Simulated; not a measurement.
# How many bands does the GW gap of Sb2Se3 (Antimonselite) need?

Aim: see how the G0W0 gap of Sb2Se3 (Antimonselite) on PBE moves with empty bands and screening cutoff, and what each rung costs.

Method: G0W0 on PBE, plane waves, PAW.

## (1) Starting point

Symmetry: Pnma, No. 62, orthorhombic system. The conventional cell has a = 11.770 Å, b = 3.962 Å, c = 11.620 Å, α = 90.00°, β = 90.00°, γ = 90.00°. Sb has 6 Se at 2.66 to 3.26 Å nearest. Sb has 5 Se at 2.58 to 2.98 Å nearest. Se has 5 Sb at 2.58 to 3.22 Å nearest. Se has 3 Sb at 2.66 to 3.26 Å nearest. Se has 3 Sb at 2.66 to 2.78 Å nearest. Farther neighbours and most contacts between anions are not listed.

The cell and positions come from the Crystallography Open Database and are kept as given unless a step says otherwise. Spin-orbit coupling is left out unless a step names it.

## (2) 1419 empty bands, screening to 110 eV

Now the one-shot GW correction: screening in the RPA, then the self-energy of the levels asked for. This step takes hard PAW files.

The input, input.yaml:

```yaml
crystal:
  lattice:
    - [11.77, 0.0, 0.0]
    - [0.0, 3.962, 0.0]
    - [0.0, 0.0, 11.62]
  atoms:
    - { symbol: Sb, position: [0.0305, 0.25, 0.328] }
    - { symbol: Sb, position: [0.9695, 0.75, 0.672] }
    - { symbol: Sb, position: [0.4695, 0.75, 0.828] }
    - { symbol: Sb, position: [0.5305, 0.25, 0.172] }
    - { symbol: Sb, position: [0.1478, 0.75, 0.0397] }
    - { symbol: Sb, position: [0.8522, 0.25, 0.9603] }
    - { symbol: Sb, position: [0.3522, 0.25, 0.5397] }
    - { symbol: Sb, position: [0.6478, 0.75, 0.4603] }
    - { symbol: Se, position: [0.0534, 0.25, 0.8732] }
    - { symbol: Se, position: [0.9466, 0.75, 0.1268] }
    - { symbol: Se, position: [0.4466, 0.75, 0.3732] }
    - { symbol: Se, position: [0.5534, 0.25, 0.6268] }
    - { symbol: Se, position: [0.1302, 0.75, 0.4434] }
    - { symbol: Se, position: [0.8698, 0.25, 0.5566] }
    - { symbol: Se, position: [0.3698, 0.25, 0.9434] }
    - { symbol: Se, position: [0.6302, 0.75, 0.0566] }
    - { symbol: Se, position: [0.2132, 0.25, 0.1935] }
    - { symbol: Se, position: [0.7868, 0.75, 0.8065] }
    - { symbol: Se, position: [0.2868, 0.75, 0.6935] }
    - { symbol: Se, position: [0.7132, 0.25, 0.3065] }
kpoints:
  mp_grid: { grid: [2, 4, 2] }
hamiltonian:
  xc: pbe
  pseudopotentials: { kind: paw, source: dft }
scf:
  occupations: { method: fixed }
gw:
  n_empty_bands: 1419
  ecut_chi: 110.0
  qp_bands: [v4, c4]
  qp_kpoints: band_edges
  screening: { model: contour_deformation }
```

The run is started by

```console
dft run input.yaml --threads 32 --pin off --max-ram 129024MiB --backend cuda --events-out ev --progress --plain --runs-dir out --devices 1 --max-vram 157GiB  # rebuilt from the run's record
```

Numbers of over 12 decimals in the logs are rounded to 6 here.

The log of the run:

```text
GPUs: using 1 of 1 available (devices: 1).
Engine: dft, aarch64-unknown-linux-gnu
Pseudopotentials: kind: paw
Pseudopotential: Sb, paw, valence charge 21, recommended cutoff 460 eV (normal), Sb.paw
Pseudopotential: Se, paw, valence charge 16, recommended cutoff 580 eV (normal), Se.paw
Functional definition: PBE
  parameter kappa = 0.804
  parameter beta = 0.066725
  exchange = pbe_x(kappa = kappa, mu = beta*pi^2/3)
  correlation = pbe_c(beta = beta)
[...]
Crystal: 20 atoms, lattice volume = 541.872 Å³
Basis set: ecut = 580 eV, 17189 PW (Γ)
Bands: 216, of which v1, the nominal top of the filled ones, is band 180 counted from 1 (179 counted from 0)
Symmetry: 8 space group operations
Space group: Pnma (ITA 62), of the structure as read, at distance tolerance 8.2e-5 Å
k-points: 12 of 16
Non-local potential: Sb, projectors of the file, l = 0: 2, l = 1: 4, l = 2: 3, l = 3: 2
Non-local potential: Se, projectors of the file, l = 0: 2, l = 1: 2, l = 2: 3, l = 3: 1
PAW form: soft (Blöchl's): semilocal exchange-correlation on the pseudo side does not see the compensation charge
PAW one-centre angular grid: Sb, 590 points (default); XC on 64 Gauss nodes
PAW one-centre angular grid: Se, 590 points (default); XC on 64 Gauss nodes
Initial density: superposition of atomic densities (chi_scale 0.1, normalization cell, long waves kept (reshape's long-wave potential 0.04 eV rms))
Initial wavefunctions: pseudopotential atomic-orbital guess
[...]
Functional: x = pbe(κ = 0.804, μ = 0.219515), c = pbe(β = 0.066725)
SCF iter   1: F=—  HF=-139705.139032 eV  |F-HF|=—  |Δ(HF+E_count)|=         —  Δρ=3.24e-2  dr2=8.15e0  ethr=3.10e-3  ⟨swp⟩=4.6  Hψ=8068  notcnv=0  defer=396
preconditioner: auto → Resta (q_TF=auto, 2.549 Å⁻¹)  ε∞=4.0  [insulator: Δε(μ)=0.847 eV  Ē_g=9.684 eV  n_scr=158 (ndim 8)  ℏωp=16.9 eV  f_vac=0.049  ε∞_Penn≈4.0]
SCF iter   2: F=—  HF=-139703.031140 eV  |F-HF|=—  |Δ(HF+E_count)|=    2.11e0  Δρ=1.52e-2  dr2=1.02e0  ethr=2.26e-3  ⟨swp⟩=3.2  Hψ=4223  notcnv=0  defer=382
SCF iter   3: F=—  HF=-139702.738516 eV  |F-HF|=—  |Δ(HF+E_count)|=   2.93e-1  Δρ=6.55e-3  dr2=1.98e-1  ethr=2.83e-4  ⟨swp⟩=2.0  Hψ=2609  notcnv=0  defer=404
SCF iter   4: F=—  HF=-139702.707150 eV  |F-HF|=—  |Δ(HF+E_count)|=   3.14e-2  Δρ=1.20e-3  dr2=1.62e-2  ethr=5.49e-5  ⟨swp⟩=2.0  Hψ=4133  notcnv=0  defer=404
SCF iter   5: F=—  HF=-139702.707472 eV  |F-HF|=—  |Δ(HF+E_count)|=   3.22e-4  Δρ=5.64e-4  dr2=2.41e-3  ethr=4.49e-6  ⟨swp⟩=2.0  Hψ=4133  notcnv=0  defer=404
SCF iter   6: F=—  HF=-139702.709617 eV  |F-HF|=—  |Δ(HF+E_count)|=   2.14e-3  Δρ=2.00e-4  dr2=4.42e-4  ethr=6.69e-7  ⟨swp⟩=2.0  Hψ=3797  notcnv=0  defer=404
[...]
SCF iter   9: F=—  HF=-139702.710174 eV  |F-HF|=—  |Δ(HF+E_count)|=   2.15e-5  Δρ=8.26e-6  dr2=7.22e-7  ethr=1.91e-9  ⟨swp⟩=2.0  Hψ=4105  notcnv=0  defer=364
SCF iter  10: F=—  HF=-139702.710175 eV  |F-HF|=—  |Δ(HF+E_count)|=   7.48e-7  Δρ=4.31e-6  dr2=1.93e-7  ethr=2.78e-11  ⟨swp⟩=11.9  Hψ=13183  notcnv=0
SCF iter  11: F=-139702.710175 eV  HF=-139702.710175 eV  |F-HF|=1.98e-8  |Δ(HF+E_count)|=   3.19e-8  Δρ=1.76e-6  dr2=1.81e-8  ethr=2.78e-11  ⟨swp⟩=3.8  Hψ=6421  notcnv=0
SCF 1 converged in 11 iterations: F = -139702.710175 eV  dr2 = 1.81e-8
  greatest PAW one-centre occupation: 1.000 electrons in one spin orbital (limit 2), on the Sb atom at site 7 (counted from 0), in its partial waves of l = 1
[...]
NSCF: frozen V_eff on 12 k-points
the band table was solved once the SCF had ended and its energy, with any forces and stress, was formed, with the checks that follow a solve (10013 applications of the Hamiltonian). They found nothing against the state; the energy, forces and stress were not computed again (output.eigenvalues in the input reference)
[...]
NSCF: frozen V_eff on 12 k-points
G₀W₀ screening: q 1/12
[... further progress lines ...]
SCF converged after 11 iterations
Free energy (F): -139702.710175 eV
Harris-Foulkes:  -139702.710175 eV  (|F-HF|=1.98e-8)
Internal energy: -139702.710175 eV  (E = F + TS)
E sigma→0 (E₀):  -139702.710175 eV
Fermi energy:    9.602638 eV
--- Per-component energies (eV) ---
  E_band       = -9813.649045
  E_kinetic    = 4767.373357
[...]
4   184     11.4914    -9.5903    -3.5251   -13.1710  0.7621    11.5471    11.5470  root
     5   177      8.8770   -16.7658     1.6484   -14.7105  0.7314     8.4657     8.4702  root
     5   178      8.8770   -16.7658     1.6484   -14.7105  0.7314     8.4657     8.4702  root
     5   179      9.0855   -16.6563     1.4530   -14.8147  0.7357     8.6933     8.6970  root
     5   180      9.0855   -16.6563     1.4530   -14.8147  0.7357     8.6933     8.6970  root
     5   181     11.1027    -9.9164    -3.3334   -13.2890  0.7635    11.1418    11.1418  root
     5   182     11.1027    -9.9164    -3.3334   -13.2890  0.7635    11.1418    11.1418  root
     5   183     11.4519    -9.4127    -3.4746   -12.9068  0.7608    11.4714    11.4714  root
     5   184     11.4519    -9.4127    -3.4746   -12.9068  0.7608    11.4714    11.4714  root
     6   177      9.3976   -15.9442     0.6351   -15.0222  0.7470     9.1093     9.1108  root
     6   178      9.3976   -15.9442     0.6351   -15.0222  0.7470     9.1093     9.1108  root
     6   179      9.6026   -16.2252     0.9700   -14.9163  0.7432     9.2616     9.2638  root
     6   180      9.6026   -16.2252     0.9700   -14.9163  0.7432     9.2616     9.2638  root
     6   181     10.7805   -10.2387    -3.2678   -13.5568  0.7650    10.8309    10.8308  root
     6   182     10.7805   -10.2387    -3.2678   -13.5568  0.7650    10.8309    10.8308  root
     6   183     11.0249   -10.2202    -3.2832   -13.5302  0.7639    11.0517    11.0517  root
     6   184     11.0249   -10.2202    -3.2832   -13.5302  0.7639    11.0517    11.0517  root
     7   177      9.1983   -16.2593     1.0447   -14.8734  0.7427     8.8546     8.8571  root
     7   178      9.1983   -16.2593     1.0447   -14.8734  0.7427     8.8546     8.8571  root
     7   179      9.3882   -16.6053     1.4648   -14.7593  0.7342     9.0036     9.0071  root
     7   180      9.3882   -16.6053     1.4648   -14.7593  0.7342     9.0036     9.0071  root
     7   181     10.6332   -10.0510    -3.2359   -13.3103  0.7651    10.6566    10.6566  root
     7   182     10.6332   -10.0510    -3.2359   -13.3103  0.7651    10.6566    10.6566  root
     7   183     11.4352    -9.9297    -3.5132   -13.4957  0.7592    11.4881    11.4881  root
[...]
11   177      8.8036   -16.3777     1.5532   -14.4280  0.7312     8.4024     8.4071  root
    11   178      8.8036   -16.3777     1.5532   -14.4280  0.7312     8.4024     8.4071  root
    11   179      8.8036   -16.3777     1.5532   -14.4280  0.7312     8.4024     8.4071  root
    11   180      8.8036   -16.3777     1.5532   -14.4280  0.7312     8.4024     8.4071  root
    11   181     11.3533    -9.4889    -3.4618   -12.9672  0.7631    11.3698    11.3698  root
    11   182     11.3533    -9.4889    -3.4618   -12.9672  0.7631    11.3698    11.3698  root
    11   183     11.3533    -9.4889    -3.4618   -12.9672  0.7631    11.3698    11.3698  root
    11   184     11.3533    -9.4889    -3.4618   -12.9672  0.7631    11.3698    11.3698  root
```

Elapsed: 2.1 min, on 1 × NVIDIA GB200 with 32 threads of Arm Neoverse V2, shared host; peak memory 12 GiB.

The column dr2 measures how far the density is from self-consistency, as an energy; F and HF (Harris–Foulkes) agree once it is small.

This step gave:

| Quantity | Value |
| --- | --- |
| bands summed | 1599 |
| RPA ε∞ on this mesh (eigenvalues) | 11.72, 17.69, 18.46 |
| plane waves in the screening matrix | 1449 |
| q-points in the mesh | 16 |
| G0W0 gap on the mesh | 1.374 eV |
| k of the valence top | 0, 0, 0 |
| k of the conduction bottom | 0, 0, -0.5 |
| starting gap on the mesh | 1.029 eV |
| Z at the valence top | 0.7477 |
| Z at the conduction bottom | 0.7654 |
| least direct G0W0 gap on the computed points | 1.434 eV |

The gap on the mesh goes from 1.03 eV to 1.37 eV, a correction of +0.34 eV, though a band edge has moved to another state.

## (3) 2971 empty bands, screening to 180 eV

Bands and screening cutoff are moved together, since each hides the error of the other.

input.yaml, as its differences from that of step 2:

```diff
@@ -34,4 +34,4 @@
 gw:
-  n_empty_bands: 1419
-  ecut_chi: 110.0
+  n_empty_bands: 2971
+  ecut_chi: 180.0
   qp_bands: [v4, c4]
```

The log of the run:

```text
GPUs: using 1 of 1 available (devices: 1).
[...]
Crystal: 20 atoms, lattice volume = 541.872 Å³
Basis set: ecut = 580 eV, 17189 PW (Γ)
Bands: 216, of which v1, the nominal top of the filled ones, is band 180 counted from 1 (179 counted from 0)
[... 1 set-up line as in the run before ...]
[...]
k-points: 12 of 16
[...]
SCF iter   1: F=—  HF=-139705.139032 eV  |F-HF|=—  |Δ(HF+E_count)|=         —  Δρ=3.24e-2  dr2=8.15e0  ethr=3.10e-3  ⟨swp⟩=4.6  Hψ=8068  notcnv=0  defer=396
[...]
SCF iter   6: F=—  HF=-139702.709617 eV  |F-HF|=—  |Δ(HF+E_count)|=   2.14e-3  Δρ=2.00e-4  dr2=4.42e-4  ethr=6.69e-7  ⟨swp⟩=2.0  Hψ=3797  notcnv=0  defer=404
[...]
SCF iter   9: F=—  HF=-139702.710174 eV  |F-HF|=—  |Δ(HF+E_count)|=   2.15e-5  Δρ=8.26e-6  dr2=7.22e-7  ethr=1.91e-9  ⟨swp⟩=2.0  Hψ=4105  notcnv=0  defer=364
[...]
SCF iter  11: F=-139702.710175 eV  HF=-139702.710175 eV  |F-HF|=1.98e-8  |Δ(HF+E_count)|=   3.19e-8  Δρ=1.76e-6  dr2=1.81e-8  ethr=2.78e-11  ⟨swp⟩=3.8  Hψ=6421  notcnv=0
SCF 1 converged in 11 iterations: F = -139702.710175 eV  dr2 = 1.81e-8
[...]
NSCF: frozen V_eff on 12 k-points
[...]
G₀W₀ screening: q 1/12
[... further progress lines ...]
SCF converged after 11 iterations
Free energy (F): -139702.710175 eV
[...]
Internal energy: -139702.710175 eV  (E = F + TS)
E sigma→0 (E₀):  -139702.710175 eV
Fermi energy:    9.602638 eV
[...]
4   184     11.4914    -9.5903    -3.6579   -13.1710  0.7618    11.4144    11.4142  root
     5   177      8.8770   -16.7658     1.4820   -14.7105  0.7309     8.2938     8.3038  root
     5   178      8.8770   -16.7658     1.4820   -14.7105  0.7309     8.2938     8.3038  root
     5   179      9.0855   -16.6563     1.2822   -14.8147  0.7352     8.5179     8.5262  root
     5   180      9.0855   -16.6563     1.2822   -14.8147  0.7352     8.5179     8.5262  root
     5   181     11.1027    -9.9164    -3.4759   -13.2890  0.7631    10.9995    10.9993  root
     5   182     11.1027    -9.9164    -3.4759   -13.2890  0.7631    10.9995    10.9993  root
     5   183     11.4519    -9.4127    -3.6050   -12.9068  0.7604    11.3411    11.3409  root
[...]
11   181     11.3533    -9.4889    -3.5965   -12.9672  0.7627    11.2354    11.2351  root
    11   182     11.3533    -9.4889    -3.5965   -12.9672  0.7627    11.2354    11.2351  root
    11   183     11.3533    -9.4889    -3.5965   -12.9672  0.7627    11.2354    11.2351  root
    11   184     11.3533    -9.4889    -3.5965   -12.9672  0.7627    11.2354    11.2351  root
```

Wall time 6.5 min (1 × NVIDIA GB200 with 32 threads); peak memory 29 GiB; 18 min of CPU time.

Numbers from this step:

```
bands summed                                 : 3151
RPA ε∞ on this mesh (eigenvalues)            : 11.72, 17.68, 18.46
plane waves in the screening matrix          : 2993
q-points in the mesh                         : 16
G0W0 gap on the mesh                         : 1.415 eV
k of the valence top                         : -0.5, 0, 0
k of the conduction bottom                   : 0, 0, -0.5
starting gap on the mesh                     : 1.029 eV
Z at the valence top                         : 0.7427
Z at the conduction bottom                   : 0.7650
least direct G0W0 gap on the computed points : 1.482 eV
```

Against the run with 2×4×2 mesh, 1419 empty bands, screening to 110 eV, hard PAW files, the gap moves by +0.04 eV.

## (4) Changing the k mesh: 2×6×2 mesh, 720 empty bands, screening to 70 eV, hard PAW files

A second mesh at equal bands and cutoff isolates the sampling error. Bands and cutoff are not those of the step before, so part of the change comes from them.

input.yaml, as its differences from that of step 3:

```diff
@@ -27,3 +27,3 @@
 kpoints:
-  mp_grid: { grid: [2, 4, 2] }
+  mp_grid: { grid: [2, 6, 2] }
 hamiltonian:
@@ -34,4 +34,4 @@
 gw:
-  n_empty_bands: 2971
-  ecut_chi: 180.0
+  n_empty_bands: 720
+  ecut_chi: 70.0
   qp_bands: [v4, c4]
```

The log of the run:

```text
GPUs: using 1 of 1 available (devices: 1).
[...]
Crystal: 20 atoms, lattice volume = 541.872 Å³
Basis set: ecut = 580 eV, 17189 PW (Γ)
Bands: 216, of which v1, the nominal top of the filled ones, is band 180 counted from 1 (179 counted from 0)
[... 1 set-up line as in the run before ...]
[...]
k-points: 16 of 24
[...]
9   183     11.4388    -9.9809    -3.2517   -13.4946  0.7640    11.7022    11.7009  root
[...]
15   181     11.3532    -9.4878    -3.2662   -12.9667  0.7651    11.5667    11.5659  root
    15   182     11.3532    -9.4878    -3.2662   -12.9667  0.7651    11.5667    11.5659  root
    15   183     11.3532    -9.4878    -3.2662   -12.9667  0.7651    11.5667    11.5659  root
    15   184     11.3532    -9.4878    -3.2662   -12.9667  0.7651    11.5667    11.5659  root
[key lines of the parts left out:]
SCF converged after 11 iterations
Free energy (F): -139702.654019 eV
Fermi energy:    9.603807 eV
```

Wall time 1.8 min (1 × NVIDIA GB200 with 32 threads); peak memory 9.2 GiB.

Numbers from this step:

```yaml
bands_summed: 900
rpa_eps_infinity_on_this_mesh_eigenvalues: 11.77, 18.78, 18.90
plane_waves_in_the_screening_matrix: 735
g0w0_gap_on_the_mesh: 1.319 eV
k_of_the_valence_top: 0, 0, 0
k_of_the_conduction_bottom: 0, 0, -0.5
starting_gap_on_the_mesh: 1.024 eV
least_direct_g0w0_gap_on_the_computed_points: 1.375 eV
```

Against the run with 2×4×2 mesh, 2971 empty bands, screening to 180 eV, hard PAW files, the gap moves by −0.10 eV. A band edge is found at another k point on this mesh.

## (5) The runs together

Times are wall times on 1 × NVIDIA GB200 with 32 threads of Arm Neoverse V2, shared host, good to a factor of about two.

```csv
mesh,files,frequency,bands summed,cutoff (eV),start (eV),G0W0 (eV),time,host memory (GiB)
2×4×2,hard PAW,contour deformation,1599,110,1.029,1.374,2.1 min,12
2×4×2,hard PAW,contour deformation,3151,180,1.029,1.415,6.5 min,29
2×6×2,hard PAW,contour deformation,900,70,1.024,1.319,1.8 min,9.2
```

How the two edges are built up, in eV (the quasiparticle level is the starting level plus Σx plus Σc less Vxc):

| run | edge | start | Σx | Σc | Vxc | Z | QP |
| --- | --- | --- | --- | --- | --- | --- | --- |
| 1599 bands | valence top | 9.54 | -16.05 | 0.58 | -15.19 | 0.75 | 9.27 |
| 1599 bands | conduction bottom | 10.63 | -10.01 | -3.19 | -13.21 | 0.77 | 10.64 |
| 3151 bands | valence top | 9.60 | -16.23 | 0.79 | -14.92 | 0.74 | 9.09 |
| 3151 bands | conduction bottom | 10.63 | -10.01 | -3.33 | -13.21 | 0.77 | 10.50 |

 Where G0W0 reorders the edges (1599 bands), the two states listed lie further apart at the start than the starting gap.

## (6) Summary of results

```
1599 bands, 110 eV : 1.374 eV
3151 bands, 180 eV : 1.415 eV
mesh and start     : 2×4×2, PBE
```

In words: From 1599 to 3151 bands the gap moves by +0.04 eV while the time grows 3.0-fold. The states at the edges change along the series or lie close to crossing, so no limit is drawn from it. Gaps are over the mesh's points; an edge off the mesh would be missed. The 2×4×2 mesh is coarse for this cell (its supercell is 16 Å along the shortest edge). The RPA ε∞ on it, from the PBE start, is 11.72, 17.68 and 18.46; such meshes misread the long-range screening, most where the gap is narrow. The many-body steps are scalar-relativistic: spin-orbit coupling is not in them.

[Paths, hosts, dates, memory and timing lines, banners, echoed tables and standing remarks are left out of the program output.]

[Logs are printed without paths, hosts, clocks, repeated set-up lines and the standing remarks that a program may print on its own settings, such as how far it seeks lower states.]

[Runs of the session that timed out or met a known fault of the program may be left out.]

[Cells called generated may have been cut or substituted from an entry of the Crystallography Open Database or the Materials Project.]

[Hosts, paths, dates, database ids (printed as entryN), source tags and the programs' standing remarks are cut or masked in the printed files.]
